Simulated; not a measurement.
# EuFe2As2: parallel and opposed starts, part 2 of 2

A self-consistent run ends on one state, which hangs on the start. Several orders of EuFe2As2 are therefore started and their energies compared.

Plane-wave spin-polarised DFT; first run at PBEsol with U = 6 eV on Eu f; each input names its own settings.

So far, largest site moment (μB): 6.93 in steps 2, 3 and 4.

In doubt: couplings from runs with rigid moments are approximate, which bears on exchange couplings and what follows from them.

### 5. Run 4 (antiferro q=(0,1/2,1/2) +−+−−+)

Level of this step: PBEsol with U = 6 eV on Eu f; plane-wave spin-polarised DFT, collinear, default PAW files, self-consistent single point.

A self-consistent run from these starting moments shows which magnetic state they lead to.

The cell is doubled to 10 atoms to hold this order.

This run holds the same structure in another cell (a 13.277 → 6.638 Å, b 12.676 → 13.253 Å, c 3.908 → 8.620 Å, α 72.0 → 25.7°, β 72.7 → 39.6°, γ 17.1 → 34.3°).

File input.yaml:

```yaml
crystal:
  lattice:
    - [0.0, 2.7773, 6.0295]
    - [5.4983, 0.0, 12.059]
    - [5.4983, 2.7773, 6.0295]
  atoms:
    - { symbol: Eu, position: [0.0, 0.0, 0.0], spin: 7.0 }
    - { symbol: Eu, position: [0.0, 0.5, 0.0], spin: -7.0 }
    - { symbol: Fe, position: [0.75, 0.0, 0.75], spin: 2.8 }
    - { symbol: Fe, position: [0.75, 0.5, 0.75], spin: -2.8 }
    - { symbol: Fe, position: [0.25, 0.0, 0.25], spin: -2.8 }
    - { symbol: Fe, position: [0.25, 0.5, 0.25], spin: 2.8 }
    - { symbol: As, position: [0.3632, 0.8632, 0.6368] }
    - { symbol: As, position: [0.3632, 0.3632, 0.6368] }
    - { symbol: As, position: [0.6368, 0.1368, 0.3632] }
    - { symbol: As, position: [0.6368, 0.6368, 0.3632] }
magnetization:
  spin_polarized: true
kpoints:
  mp_grid: { grid: [10, 5, 10] }
hamiltonian:
  xc: pbesol
  hubbard:
    sites: [{ species: Eu, l: f, u_eff: 6.0 }]
    projectors: ortho-atomic
scf:
  occupations: { method: fermi_dirac, width: 0.1 }
  lower_state_search: "off"
checkpoint:
  write: ground.run
  compress: false
  write_wavefunctions: false
  write_every: 100000
```

Started as:

```console
dft run input.yaml --threads 4 --pin off --max-ram 8192MiB --backend cpu --events-out ev --progress --plain --runs-dir out
```

Numbers of over 12 decimals in the logs are rounded to 6 here.

What it wrote:

```text
[...]
Free energy (F): -54381.633651 eV
[...]
Internal energy: -54381.426526 eV  (E = F + TS)
E sigma→0 (E₀):  -54381.530088 eV
Entropy (-TS):   -0.207125 eV (-20.713 meV/atom)
Fermi energy:    13.766036 eV
[...]
Occupation matrices written to <dir>
[key lines of the parts left out:]
SCF converged after 17 iterations
Magnetization: 0.0000 μB (79.0000 up, 79.0000 down)
```

It took 1.9 min on 4 threads of Arm Neoverse V1, shared host; peak memory 2.8 GiB.

The run ends antiferromagnetic, with moments up to 6.91 μB, 28.6 meV an atom below the first run in free energy.

### 6. Run 5 (antiferro q=(1/2,0,1/2) +−+−+−)

This order needs a doubled cell of 10 atoms.

This run holds the same structure in another cell (a 6.638 → 13.277 Å, b 13.253 → 6.627 Å, c 8.620 → 8.647 Å, α 25.7 → 40.0°, β 39.6 → 25.6°).

input.yaml, the sections that differ from step 5:

```yaml
crystal:
  lattice:
    - [0.0, 5.5546, 12.059]
    - [2.74915, 0.0, 6.0295]
    - [2.74915, 5.5546, 6.0295]
  atoms:
    - { symbol: Eu, position: [0.0, 0.0, 0.0], spin: 7.0 }
    - { symbol: Eu, position: [0.5, 0.0, 0.0], spin: -7.0 }
    - { symbol: Fe, position: [0.0, 0.75, 0.75], spin: 2.8 }
    - { symbol: Fe, position: [0.5, 0.75, 0.75], spin: -2.8 }
    - { symbol: Fe, position: [0.0, 0.25, 0.25], spin: 2.8 }
    - { symbol: Fe, position: [0.5, 0.25, 0.25], spin: -2.8 }
    - { symbol: As, position: [0.8632, 0.3632, 0.6368] }
    - { symbol: As, position: [0.3632, 0.3632, 0.6368] }
    - { symbol: As, position: [0.1368, 0.6368, 0.3632] }
    - { symbol: As, position: [0.6368, 0.6368, 0.3632] }
kpoints:
  mp_grid: { grid: [5, 10, 10] }
# magnetization, hamiltonian, scf, checkpoint: as in step 5
```

What it wrote:

```text
[...]
Crystal: 10 atoms, lattice volume = 184.146 Å³
Basis set: ecut = 420 eV, 3579 PW (Γ), FFT grids on a1−a2−a3, a2−a3, a1−a3
Bands: 110, of which v1, the nominal top of the filled ones, is band 79 counted from 1 (78 counted from 0)
Symmetry: 4 space group operations
[...]
k-points: 156 of 500
[...]
Starting moments: Σ|m| = 25.2 μB on 6 of 10 sites
[...]
Free energy (F): -54381.684981 eV
[...]
Internal energy: -54381.505156 eV  (E = F + TS)
E sigma→0 (E₀):  -54381.595068 eV
Entropy (-TS):   -0.179825 eV (-17.983 meV/atom)
Fermi energy:    13.769782 eV
[...]
Occupation matrices written to <dir>
[key lines of the parts left out:]
SCF converged after 17 iterations
Magnetization: 0.0000 μB (79.0000 up, 79.0000 down)
```

Elapsed: 99 s, on 4 threads; peak memory 4.3 GiB; 6.6 min of CPU time.

The run ends antiferromagnetic, with moments up to 6.91 μB, 33.7 meV an atom below the first run in free energy.

### 7. Ranking

Lowest of the starts tried; no proof of the ground state. Ranking, by row:

```tsv
typed order	final state	order kept	energy over the lowest (meV an atom)	energy (meV a magnetic atom)	largest moment (μB)	net moment (μB a cell)	atoms
antiferro q=(1/2,0,1/2) +-+-+-	antiferromagnetic	yes	0	0	6.907	0	10
antiferro q=(0,1/2,1/2) +-+--+	antiferromagnetic	yes	5.133	8.555	6.907	0	10
ferri ++-	ferrimagnetic	yes	22.34	37.24	6.929	7.123	5
antiferro q=(1/2,1/2,0) +-+-+-	antiferromagnetic	yes	25.91	43.19	6.929	0	10
ferro +++	ferromagnetic	yes	33.71	56.18	6.93	8.443	5
```

### 8. Check by the couplings

Couplings from a run on the lowest state (rigid moments), the nearest shells, then any above a tenth of the largest J:

```tsv
pair	distance (Å)	mean J (meV)	range within the shell (meV)
Fe–Fe	2.75	-16.7	0
Fe–Fe	2.78	1.27	0.63
Eu–Fe	3.59	-0.964	0.48
Eu–Eu	3.91	0.554	0
Fe–Fe	3.91	-10.0	0
Eu–Fe	5.29	0.441	0.051
Eu–Fe	5.32	0.542	0.046
Eu–Eu	5.50	0.150	0
Fe–Fe	5.50	-3.13	0
Fe–Fe	6.03	-1.88	0
```

With E = −Σ J e·e over ordered pairs, summed pair by pair out to 7.69 Å, the orders cost (meV a magnetic atom):

```tsv
typed order	self-consistent	from the couplings
antiferro q=(1/2,0,1/2) +-+-+-	0.0	0.0
antiferro q=(0,1/2,1/2) +-+--+	8.6	10.8
ferri ++-	37.2	68.2
antiferro q=(1/2,1/2,0) +-+-+-	43.2	71.9
ferro +++	56.2	104.1
```

### 9. Results

```json
{
  "lowest state found": "antiferromagnetic (typed antiferro q=(1/2,0,1/2) +−+−+−)",
  "largest site moment in that state": "6.91 μB",
  "net moment a cell in that state": "0 μB",
  "next state": "antiferromagnetic, 8.56 meV a magnetic atom higher"
}
```

In words: Of the runs that finished, the antiferromagnetic state from the start «antiferro q=(1/2,0,1/2) +−+−+−» lies lowest, with moments up to 6.91 μB, 8.6 meV a magnetic atom below the next, another antiferromagnetic state. A coupling run on the lowest state with moments reads a negative rotation (-12 meV a cell at q = (0.00, -0.50, -0.50) of its cell, a point of a coarse mesh), so another order, collinear or not, may lie lower; for orders in the ranking the self-consistent energies outweigh this reading. The couplings rank the orders as the self-consistent runs do; the largest miss is 47.9 meV, on an order at 56.2 meV. These are free energies at a smearing of 0.1 eV; extrapolated to zero width the step to the next state is 10.8 meV a magnetic atom.

What this leaves open: Only free energies at a smearing of 0.1 eV are compared; with states at the Fermi level the differences shift at zero width. Only 5 distinct end states were reached, which is no proof of the ground state: further patterns and wavevectors are not in the ranking. The cell is a database entry; whether it is the phase that this substance takes at low temperature was not checked, so the results belong to this structure alone. The program's own search for lower states was off in the run that this rests on. The 4f shell is half filled, so it carries no orbital moment to first order.

[Logs and program files are shortened in this print: banners, set-up blocks, solver, clock and traceback lines can be left out without a mark of their own.]

[Logs are printed without paths, hosts, clocks, repeated set-up lines and the standing remarks that a program may print on its own settings, such as how far it seeks lower states.]

[Hosts, paths, dates, database ids (printed as entryN), source tags and the programs' standing remarks are cut or masked in the printed files.]

[Where a cell is said to come from a database of computed structures, the database is the Materials Project.]
